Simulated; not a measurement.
**ZrO2: complex band structure**

How good a tunnel barrier is ZrO2, and along which direction does it leak most?

Main program and level: unnamed code; PBE DFT, plane waves, PAW files, in the first sound run; inputs show where later runs differ.

## Step 1: The structure

Symmetry: I4_1/amd, No. 141, tetragonal system. Conventional cell: a = 4.015 Å, b = 4.015 Å, c = 10.692 Å, α = 90.00°, β = 90.00°, γ = 90.00°. Nearest to Zr lie 6 O at 2.07 to 2.16 Å. Nearest to O lie 3 Zr at 2.07 to 2.16 Å. Farther neighbours and most contacts between anions are not listed.

## Step 2: Band edges

The energy window and the wavevectors of the next steps follow from the band edges, so these are searched first, off the mesh as well.

File input.yaml:

```yaml
crystal:
  lattice:
    - [-2.0076021864, 2.0076021864, 5.3458867283]
    - [2.0076021864, -2.0076021864, 5.3458867283]
    - [2.0076021864, 2.0076021864, -5.3458867283]
  atoms:
    - { symbol: Zr, position: [0.0, 0.0, 0.0] }
    - { symbol: Zr, position: [0.75, 0.25, 0.5] }
    - { symbol: O, position: [0.79839247, 0.79839247, 0.0] }
    - { symbol: O, position: [0.20160753, 0.20160753, 0.0] }
    - { symbol: O, position: [0.95160753, 0.45160753, 0.5] }
    - { symbol: O, position: [0.54839247, 0.04839247, 0.5] }
kpoints:
  mp_grid: { grid: [8, 8, 8] }
  band_path: { path: [VBM, CBM], npoints: 30 }
scf:
  occupations: { method: fixed }
hamiltonian:
  xc: pbe
output:
  eigenvalues: true
```

On the command line:

```console
> dft run input.yaml --threads 2 --pin off --max-ram 4096MiB --backend cpu --events-out ev --progress --plain --runs-dir out
```

Numbers of over 12 decimals in the logs are rounded to 6 here.

Log:

```text
basis.fft_grid_basis auto: the FFT boxes are laid along the combinations [[1, 0, 1], [0, 1, 1], [0, 0, 1]] of the cell's own vectors, 4.015, 4.015 and 6.053 Å long. The dense box has 27×27×45 points. Along the cell's own vectors, as sized, it would have 45×45×45, 2.78 times as many. Of the 16 symmetry operations that the crystal satisfies within crystal.symmetry.tolerance (time reversal apart; of a slab, those that k [...]
Engine: dft, aarch64-unknown-linux-gnu
Pseudopotentials: kind: paw
Pseudopotential: Zr, paw, valence charge 12, recommended cutoff 420 eV (normal), Zr.paw
Pseudopotential: O, paw, valence charge 6, recommended cutoff 420 eV (normal), O.paw
Functional definition: PBE
  parameter kappa = 0.804
  parameter beta = 0.066725
  exchange = pbe_x(kappa = kappa, mu = beta*pi^2/3)
  correlation = pbe_c(beta = beta)
Crystal: 6 atoms, lattice volume = 86.186 Å³
Basis set: ecut = 420 eV, 1661 PW (Γ), FFT grids on a1+a3, a2+a3, a3
Bands: 30, of which v1, the nominal top of the filled ones, is band 24 counted from 1 (23 counted from 0)
Symmetry: 16 space group operations
Space group: I41/amd (ITA 141), of the structure as read, at distance tolerance 4.4e-5 Å
k-points: 59 of 512
Non-local potential: Zr, projectors of the file, l = 0: 3, l = 1: 2, l = 2: 2, l = 3: 2
Non-local potential: O, projectors of the file, l = 0: 2, l = 1: 2, l = 2: 1
PAW form: soft (Blöchl's): semilocal exchange-correlation on the pseudo side does not see the compensation charge
PAW one-centre angular grid: Zr, 590 points (default); XC on 64 Gauss nodes
PAW one-centre angular grid: O, 110 points (default); XC on 64 Gauss nodes
Initial density: superposition of atomic densities (neutral atoms: chi_scale 0, normalization atom), corrected by the library's trained network
Initial wavefunctions: pseudopotential atomic-orbital guess
Functional: x = pbe(κ = 0.804, μ = 0.219515), c = pbe(β = 0.066725)
SCF iter   1: F=—  HF=-10648.009833 eV  |F-HF|=—  |Δ(HF+E_count)|=         —  Δρ=2.51e-3  dr2=1.96e-3  ethr=1.77e-3  ⟨swp⟩=3.9  Hψ=6607  notcnv=0  defer=153
preconditioner: auto → Resta (q_TF=auto, 2.475 Å⁻¹)  ε∞=3.6  [insulator: Δε(μ)=3.957 eV  Ē_g=16.520 eV  n_scr=24 (ndim 8)  ℏωp=26.5 eV  f_vac=0.123  ε∞_Penn≈3.6]
SCF iter   2: F=—  HF=-10648.011294 eV  |F-HF|=—  |Δ(HF+E_count)|=   1.46e-3  Δρ=1.36e-3  dr2=5.28e-4  ethr=4.08e-6  ⟨swp⟩=2.0  Hψ=3776  notcnv=0  defer=236
SCF iter   3: F=—  HF=-10648.012172 eV  |F-HF|=—  |Δ(HF+E_count)|=   8.78e-4  Δρ=5.49e-4  dr2=1.41e-4  ethr=1.10e-6  ⟨swp⟩=2.0  Hψ=2720  notcnv=0  defer=236
SCF iter   4: F=—  HF=-10648.012382 eV  |F-HF|=—  |Δ(HF+E_count)|=   2.11e-4  Δρ=9.13e-5  dr2=7.16e-6  ethr=2.94e-7  ⟨swp⟩=2.7  Hψ=2998  notcnv=0  defer=210
SCF iter   5: F=—  HF=-10648.012400 eV  |F-HF|=—  |Δ(HF+E_count)|=   1.79e-5  Δρ=2.36e-5  dr2=4.17e-7  ethr=1.49e-8  ⟨swp⟩=2.1  Hψ=2521  notcnv=0  defer=105
SCF iter   6: F=-10648.012401 eV  HF=-10648.012401 eV  |F-HF|=4.00e-8  |Δ(HF+E_count)|=   5.57e-7  Δρ=6.15e-6  dr2=3.06e-8  ethr=2.08e-10  ⟨swp⟩=8.6  Hψ=5794  notcnv=0
SCF 1 converged in 6 iterations: F = -10648.012401 eV  dr2 = 3.06e-8
  greatest PAW one-centre occupation: 0.995 electrons in one spin orbital (limit 2), on the Zr atom at site 1 (counted from 0), in its partial waves of l = 0
NSCF: frozen V_eff on 30 k-points
NSCF: frozen V_eff on 30 k-points
[...]
SCF converged after 6 iterations
Free energy (F): -10648.012401 eV
Harris-Foulkes:  -10648.012401 eV  (|F-HF|=4.00e-8)
Internal energy: -10648.012401 eV  (E = F + TS)
E sigma→0 (E₀):  -10648.012401 eV
Fermi energy:    6.877724 eV
--- Per-component energies (eV) ---
  E_band       = -328.311586
  E_kinetic    = 1373.042844
  E_local      = -3300.859040  (includes V_loc(G=0)·N_el)
  E_nonlocal   = 342.716206
  E_hartree    = 1160.048432
  E_xc         = -622.317957
  E_vxc        = -763.226311  (∫ρ·V_xc dr)
  E_paw        = -6537.860317  (= ΣΔE_a)
  E_vpaw       = -300.097933  (= ΣTr[D̂ρ^β])
  E_aug_tail   = 0.009934  (compensation charges beyond the density's cutoff)
  E_ewald      = -3062.792502
  E_smearing   = -0.000000  (= −TS)
  E_closure    = -0.000000  (closes the sum)
  Σ components = -10648.012401   (vs F -10648.012401, Δ=0.00e0)
--- Band table (eV; the first three rows and the last of 59) ---
  k-point 0: bands = [... 20 lower, 6.5839, 6.5839, 6.5998, 6.5998, 10.8184, 11.8834, 12.6315, 13.2543, ... 2 higher]
  k-point 1: bands = [... 20 lower, 6.2193, 6.2873, 6.3379, 6.7159, 11.3722, 11.9833, 12.8210, 12.9156, ... 2 higher]
  k-point 2: bands = [... 20 lower, 5.8003, 6.1433, 6.5710, 6.8135, 11.9108, 12.1680, 12.4943, 12.6072, ... 2 higher]
  k-point 58: bands = [... 20 lower, 6.2704, 6.2704, 6.8777, 6.8777, 11.3083, 11.3083, 13.2196, 13.2196, ... 2 higher]
```

Elapsed: 8.5 s, on 2 threads of Arm Neoverse V2, shared host; peak memory 0.39 GiB.

This step gave:

| Quantity | Value |
| --- | --- |
| free energy | -10648.0124 eV |
| Fermi energy | 6.878 eV |
| gap on the k-mesh | 3.941 eV |
| gap on path | 3.938 eV, by band count; negative where bands overlap |
| direct gap on path | 4.219 eV |
| edge places on path | 0, 0.9221 1/A along the path |

Electronic bands along the path, in eV, zero at the Fermi level (highest filled level under fixed occupations); v1 is the highest filled band, c1 the lowest empty one:

```
  point     v4     v3     v2     v1    c1    c2    c3    c4
    VBM  -1.68  -0.85  -0.21   0.00  5.13  5.39  5.52  5.62
halfway  -1.03  -0.88  -0.36  -0.07  5.07  5.23  5.43  5.80
    CBM  -0.29  -0.29  -0.28  -0.28  3.94  5.01  5.75  6.38
```

The searched edges give 3.94 eV, against 3.94 eV on the mesh.

## Step 3: Complex bands

This step: PBE DFT, plane waves, PAW files; complex bands by layer matching along the plane's normal.

The same crystal is laid in a cell whose first two vectors span the (110) plane (indices of the standard conventional cell, whose axes can be ordered otherwise than in the bulk input). At fixed energy and wavevector in the plane the solver finds all kz, real and complex. A few wavevectors are listed, (0, 0) and (-0.1667, 0.4167) in units of the plane's reciprocal vectors; the slowest state needn't be among them.

File input.yaml:

```yaml
crystal:
  lattice:
    - [5.6783564797, 0.0, 0.0]
    - [2.8391782399, 5.3458867283, 0.0]
    - [2.8391782399, 0.0, 2.8391782399]
  atoms:
    - { symbol: Zr, position: [0.0, 0.0, 0.0] }
    - { symbol: Zr, position: [0.75, 0.5, 0.5] }
    - { symbol: O, position: [0.79839247, 0.40321506, 0.0] }
    - { symbol: O, position: [0.20160753, 0.59678494, 0.0] }
    - { symbol: O, position: [0.95160753, 0.09678494, 0.5] }
    - { symbol: O, position: [0.54839247, 0.90321506, 0.5] }
kpoints:
  mp_grid: { grid: [8, 8, 8] }
scf:
  occupations: { method: fixed }
hamiltonian:
  xc: pbe
output:
  eigenvalues: true
  transmission:
    leads: [[0, 0]]
    kpoints: [[0.0, 0.0], [-0.1667, 0.4167]]
    e_range: [-1.0, 4.94]
    de: 0.15
```

Log:

```text
[...]
Crystal: 6 atoms, lattice volume = 86.186 Å³
Basis set: ecut = 420 eV, 1661 PW (Γ)
Bands: 30, of which v1, the nominal top of the filled ones, is band 24 counted from 1 (23 counted from 0)
Symmetry: 16 space group operations
[...]
k-points: 59 of 512
[...]
SCF iter   1: F=—  HF=-10648.010019 eV  |F-HF|=—  |Δ(HF+E_count)|=         —  Δρ=2.51e-3  dr2=1.96e-3  ethr=1.77e-3  ⟨swp⟩=4.1  Hψ=6610  notcnv=0  defer=154
[...]
SCF iter   6: F=-10648.012558 eV  HF=-10648.012558 eV  |F-HF|=4.13e-8  |Δ(HF+E_count)|=   5.66e-7  Δρ=6.37e-6  dr2=3.16e-8  ethr=2.08e-10  ⟨swp⟩=8.6  Hψ=5810  notcnv=0
SCF 1 converged in 6 iterations: F = -10648.012558 eV  dr2 = 3.16e-8
[...]
transmission: 8 of 16 steps passed
transmission: 16 of 16 steps passed
SCF converged after 6 iterations
Free energy (F): -10648.012558 eV
[...]
Internal energy: -10648.012558 eV  (E = F + TS)
E sigma→0 (E₀):  -10648.012558 eV
Fermi energy:    6.877732 eV
[...]
--- Band table (eV; the first three rows and the last of 59) ---
  k-point 0: bands = [... 20 lower, 6.5839, 6.5839, 6.5998, 6.5998, 10.8184, 11.8834, 12.6314, 13.2543, ... 2 higher]
  k-point 1: bands = [... 20 lower, 6.2193, 6.2873, 6.3379, 6.7160, 11.3722, 11.9833, 12.8210, 12.9156, ... 2 higher]
  k-point 2: bands = [... 20 lower, 5.8003, 6.1433, 6.5710, 6.8135, 11.9108, 12.1681, 12.4943, 12.6072, ... 2 higher]
  k-point 58: bands = [... 20 lower, 6.0360, 6.0584, 6.3191, 6.6102, 12.3177, 12.3186, 12.6688, 12.7626, ... 2 higher]
--- Transmission ---
  basis      : 265 plane waves across, 8 finite elements along
  points     : 2, as listed
  energies   : 40 from -1.000000 to 4.850000 eV about the Fermi level, 0.150000 eV apart; the leads are filled to 1.970339 eV, and channels, transmission and decay are at 2.000000 eV
  crystal 0  : O4Zr2, at the sites [0, 0], period 2.8392 Å: whole cells are its period
    offset         : up to 0.0000 Å between an atom of the period and one for which it stands
    channels       : 0.000000e0 a spin
    conductance    : none, the energies end too early or step too widely for 300 K: set another output.transmission.e_range or a lower de, or, where they end at an eighth of basis.ecutwfc, a higher one
    slowest decay  : 0.3507 /Å at (0.0000, 0.0000)
```

It took 56 s on 2 threads; peak memory 0.76 GiB.

This step gave:

```yaml
free_energy: -10648.0126 eV
level_to_which_the_leads_are_filled: 1.970 eV from the Fermi level
decay_constant_at_the_filling_level_zone_centre: 0.3507 Å⁻¹
decay_constant_at_the_filling_level_slowest_listed_point: 0.3507 Å⁻¹
```

K parallel (0, 0); values up to 1.5 1/Å, a degenerate pair printed once or twice; energies at which all values exceed this have no row. Im kz of the slowest decaying states against energy, zero at the highest filled level on the SCF mesh:

```
energy (eV)  decay 1 (Å⁻¹)  decay 2 (Å⁻¹)  decay 3 (Å⁻¹)  decay 4 (Å⁻¹)
      -1.00         0.0285          0.137          0.256          0.302
      -0.70          0.305          0.376          0.458           1.05
      -0.40          0.250          0.389          0.427           1.03
      -0.10          0.104          0.148          0.195          0.217
       0.05          0.180          0.196          0.199          0.258
       0.20          0.230          0.271          0.306          0.336
       0.50          0.279          0.352          0.384          0.410
       0.80          0.311          0.402          0.447          0.457
       1.10          0.333          0.436          0.485          0.504
       1.40          0.346          0.459          0.500          0.559
       1.70          0.352          0.475          0.506          0.598
       2.00          0.351          0.485          0.507          0.606
       2.15          0.348          0.487          0.506          0.609
       2.45          0.336          0.489          0.500          0.612
       2.75          0.317          0.485          0.490          0.611
       3.05          0.288          0.477          0.477          0.608
       3.35          0.245          0.459          0.464          0.587
       3.65          0.179          0.436          0.445          0.559
       3.95          0.408          0.420          0.524          0.561
       4.25          0.371          0.386          0.481          0.495
       4.55          0.319          0.340          0.407          0.428
       4.85          0.219          0.260          0.272          0.365
```

K parallel (-0.1667, 0.4167); values up to 1.5 1/Å, a degenerate pair printed once or twice; energies at which all values exceed this have no row. The Im kz of the slowest decaying states by energy, zero at the highest filled level on the SCF mesh:

```
energy (eV)  decay 1 (Å⁻¹)  decay 2 (Å⁻¹)  decay 3 (Å⁻¹)  decay 4 (Å⁻¹)
      -1.00         0.0949          0.150          0.315          0.367
      -0.70         0.0283          0.293          0.363           1.02
      -0.40          0.213          0.250          0.284          0.999
      -0.10         0.0750          0.260          0.311          0.347
       0.05          0.190          0.252          0.281          0.349
       0.20          0.313          0.323          0.379          0.390
       0.50          0.361          0.419          0.424          0.467
       0.80          0.393          0.457          0.492          0.493
       1.10          0.416          0.482          0.512          0.559
       1.40          0.431          0.498          0.526          0.626
       1.70          0.440          0.508          0.536          0.703
       2.00          0.444          0.513          0.542          0.768
       2.15          0.444          0.514          0.543          0.779
       2.45          0.440          0.512          0.543          0.788
       2.75          0.430          0.506          0.538          0.788
       3.05          0.414          0.496          0.530          0.784
       3.35          0.390          0.481          0.518          0.776
       3.65          0.357          0.462          0.500          0.744
       3.95          0.308          0.437          0.476          0.696
       4.25          0.233          0.404          0.444          0.633
       4.55         0.0562          0.358          0.399          0.546
       4.85          0.285          0.330          0.410          0.707
```

At the listed wavevectors the last open channel is at -0.10 eV and the next at +3.95 eV on the grid. At +2.00 eV, the grid energy nearest the filling level (the middle of the gap on the SCF mesh), the slowest state at the listed wavevectors decays with κ = 0.351 Å⁻¹, its amplitude falling by e over 2.9 Å. Through 1 nm of this crystal that state's transmission falls by exp(−2 × 0.351 Å⁻¹ × 10 Å) = 9.0e-4.

## Step 4: Decay over the two-dimensional zone

The listed points could miss the slowest state, so one energy near mid-gap is solved on a mesh of 12×10.

Edit input.yaml of step 3 so:

```diff
@@ -20,6 +20,2 @@
   eigenvalues: true
-  transmission:
-    leads: [[0, 0]]
-    kpoints: [[0.0, 0.0], [-0.1667, 0.4167]]
-    e_range: [-1.0, 4.94]
-    de: 0.15
+  transmission: { leads: [[0, 0]], kmesh: [12, 10], e_range: [1.97, 1.98], de: 0.05 }
```

Log:

```text
[...]
Crystal: 6 atoms, lattice volume = 86.186 Å³
Basis set: ecut = 420 eV, 1661 PW (Γ)
Bands: 30, of which v1, the nominal top of the filled ones, is band 24 counted from 1 (23 counted from 0)
Symmetry: 16 space group operations
[...]
k-points: 59 of 512
[...]
SCF iter   1: F=—  HF=-10648.010019 eV  |F-HF|=—  |Δ(HF+E_count)|=         —  Δρ=2.51e-3  dr2=1.96e-3  ethr=1.77e-3  ⟨swp⟩=4.1  Hψ=6610  notcnv=0  defer=154
[...]
SCF iter   6: F=-10648.012558 eV  HF=-10648.012558 eV  |F-HF|=4.13e-8  |Δ(HF+E_count)|=   5.66e-7  Δρ=6.37e-6  dr2=3.16e-8  ethr=2.08e-10  ⟨swp⟩=8.6  Hψ=5810  notcnv=0
SCF 1 converged in 6 iterations: F = -10648.012558 eV  dr2 = 3.16e-8
[...]
transmission: 32 of 248 steps passed
transmission: 64 of 248 steps passed
[...]
transmission: 248 of 248 steps passed
SCF converged after 6 iterations
Free energy (F): -10648.012558 eV
[...]
Internal energy: -10648.012558 eV  (E = F + TS)
E sigma→0 (E₀):  -10648.012558 eV
Fermi energy:    6.877732 eV
[...]
--- Band table (eV; the first three rows and the last of 59) ---
  k-point 0: bands = [... 20 lower, 6.5839, 6.5839, 6.5998, 6.5998, 10.8184, 11.8834, 12.6314, 13.2543, ... 2 higher]
  k-point 1: bands = [... 20 lower, 6.2193, 6.2873, 6.3379, 6.7160, 11.3722, 11.9833, 12.8210, 12.9156, ... 2 higher]
  k-point 2: bands = [... 20 lower, 5.8003, 6.1433, 6.5710, 6.8135, 11.9108, 12.1681, 12.4943, 12.6072, ... 2 higher]
  k-point 58: bands = [... 20 lower, 6.0360, 6.0584, 6.3191, 6.6102, 12.3177, 12.3186, 12.6688, 12.7626, ... 2 higher]
--- Transmission ---
  basis      : 265 plane waves across, 4 finite elements along
  points     : 62, standing for a mesh of 12 x 10
  energies   : 1 from 1.970000 to 1.970000 eV about the Fermi level; the leads are filled to 1.970339 eV, and channels, transmission and decay are at 1.970000 eV
  crystal 0  : O4Zr2, at the sites [0, 0], period 2.8392 Å: whole cells are its period
[...]
channels       : 0.000000e0 a spin
    conductance    : none, crystal 0 has no channel at the energies, or these end too early or step too widely for 300 K: set another output.transmission.e_range or a lower de, or, where they end at an eighth of basis.ecutwfc, a higher one
    slowest decay  : 0.3511 /Å at (0.0000, 0.0000)
```

The job ended after 1.7 min (2 threads; peak memory 0.72 GiB).

Numbers from this step:

```
least decay constant on the mesh : 0.3511 Å⁻¹
```

Slowest decay constant (1/Å; 0 where a channel is open) over k1 and k2. At 1.9700 eV from the Fermi level.

Ten even steps from '0' (0.351) to '9' (0.550):
```
986543224578
986542112579
986531002368
987620001369
987410001478
996310002678
986320013568
997521124568
987542234568
987543334578
```
Columns: k1 (b1) from -0.5 to 0.417; rows upwards: k2 (b2) from -0.5 to 0.4.

The least value on the mesh is 0.351 Å⁻¹ at +1.97 eV. At that energy the listed points give about 0.351 Å⁻¹ by interpolation, so the mesh holds no clearly slower state.

## Step 5: Band edges at another level

The geometry of step 2 again, with the functional changed.

Total energies of two functionals don't compare.

This step: LDA DFT, plane waves, PAW files.

The edges again with LDA, at the same atoms.

File input.yaml:

```yaml
crystal:
  lattice:
    - [-2.0076021864, 2.0076021864, 5.3458867283]
    - [2.0076021864, -2.0076021864, 5.3458867283]
    - [2.0076021864, 2.0076021864, -5.3458867283]
  atoms:
    - { symbol: Zr, position: [0.0, 0.0, 0.0] }
    - { symbol: Zr, position: [0.75, 0.25, 0.5] }
    - { symbol: O, position: [0.79839247, 0.79839247, 0.0] }
    - { symbol: O, position: [0.20160753, 0.20160753, 0.0] }
    - { symbol: O, position: [0.95160753, 0.45160753, 0.5] }
    - { symbol: O, position: [0.54839247, 0.04839247, 0.5] }
kpoints:
  mp_grid: { grid: [8, 8, 8] }
  band_path: { path: [VBM, CBM], npoints: 30 }
scf:
  occupations: { method: fixed }
hamiltonian:
  xc: lda
output:
  eigenvalues: true
```

Log:

```text
[...]
Crystal: 6 atoms, lattice volume = 86.186 Å³
Basis set: ecut = 420 eV, 1661 PW (Γ), FFT grids on a1+a3, a2+a3, a3
Bands: 30, of which v1, the nominal top of the filled ones, is band 24 counted from 1 (23 counted from 0)
Symmetry: 16 space group operations
[...]
k-points: 59 of 512
[...]
SCF iter   1: F=—  HF=-10386.782843 eV  |F-HF|=—  |Δ(HF+E_count)|=         —  Δρ=1.63e-2  dr2=2.08e-1  ethr=1.77e-3  ⟨swp⟩=3.9  Hψ=6614  notcnv=0  defer=150
[...]
SCF iter   6: F=-10386.733606 eV  HF=-10386.733606 eV  |F-HF|=2.18e-8  |Δ(HF+E_count)|=   5.29e-7  Δρ=8.35e-6  dr2=6.56e-8  ethr=2.08e-10  ⟨swp⟩=7.2  Hψ=7390  notcnv=0
SCF 1 converged in 6 iterations: F = -10386.733606 eV  dr2 = 6.56e-8
[...]
NSCF: frozen V_eff on 30 k-points
[...]
SCF converged after 6 iterations
Free energy (F): -10386.733606 eV
[...]
Internal energy: -10386.733606 eV  (E = F + TS)
E sigma→0 (E₀):  -10386.733606 eV
Fermi energy:    6.496193 eV
[...]
--- Band table (eV; the first three rows and the last of 59) ---
  k-point 0: bands = [... 20 lower, 6.1960, 6.1960, 6.2132, 6.2132, 10.3235, 11.4243, 11.9657, 12.8005, ... 2 higher]
  k-point 1: bands = [... 20 lower, 5.8331, 5.8944, 5.9506, 6.3324, 10.8942, 11.5157, 12.3795, 12.4651, ... 2 higher]
  k-point 2: bands = [... 20 lower, 5.4095, 5.7482, 6.1834, 6.4306, 11.4317, 11.7256, 12.0359, 12.1493, ... 2 higher]
  k-point 58: bands = [... 20 lower, 5.8790, 5.8790, 6.4962, 6.4962, 10.8280, 10.8280, 12.7485, 12.7485, ... 2 higher]
```

It took 8.4 s on 2 threads; peak memory 0.39 GiB.

Numbers from this step:

```
free energy        : -10386.7336 eV
Fermi energy       : 6.496 eV
gap on the k-mesh  : 3.827 eV
gap on path        : 3.824 eV, by band count; negative where bands overlap
direct gap on path : 4.110 eV
```

Electronic bands along the path, in eV, zero at the Fermi level (highest filled level under fixed occupations); v1 is the highest filled band, c1 the lowest empty one:

```
  point     v4     v3     v2     v1    c1    c2    c3    c4
    VBM  -1.69  -0.88  -0.21   0.00  5.04  5.32  5.43  5.54
halfway  -1.05  -0.90  -0.37  -0.07  4.98  5.15  5.38  5.73
    CBM  -0.30  -0.30  -0.28  -0.28  3.83  4.93  5.47  6.30
```

The searched edges give 3.82 eV, against 3.83 eV on the mesh.

[end of part 1 of 2]

[Logs are printed without paths, hosts, clocks, repeated set-up lines and the standing remarks that a program may print on its own settings, such as how far it seeks lower states.]

[Hosts, paths, dates, database ids (printed as entryN), source tags and the programs' standing remarks are cut or masked in the printed files.]
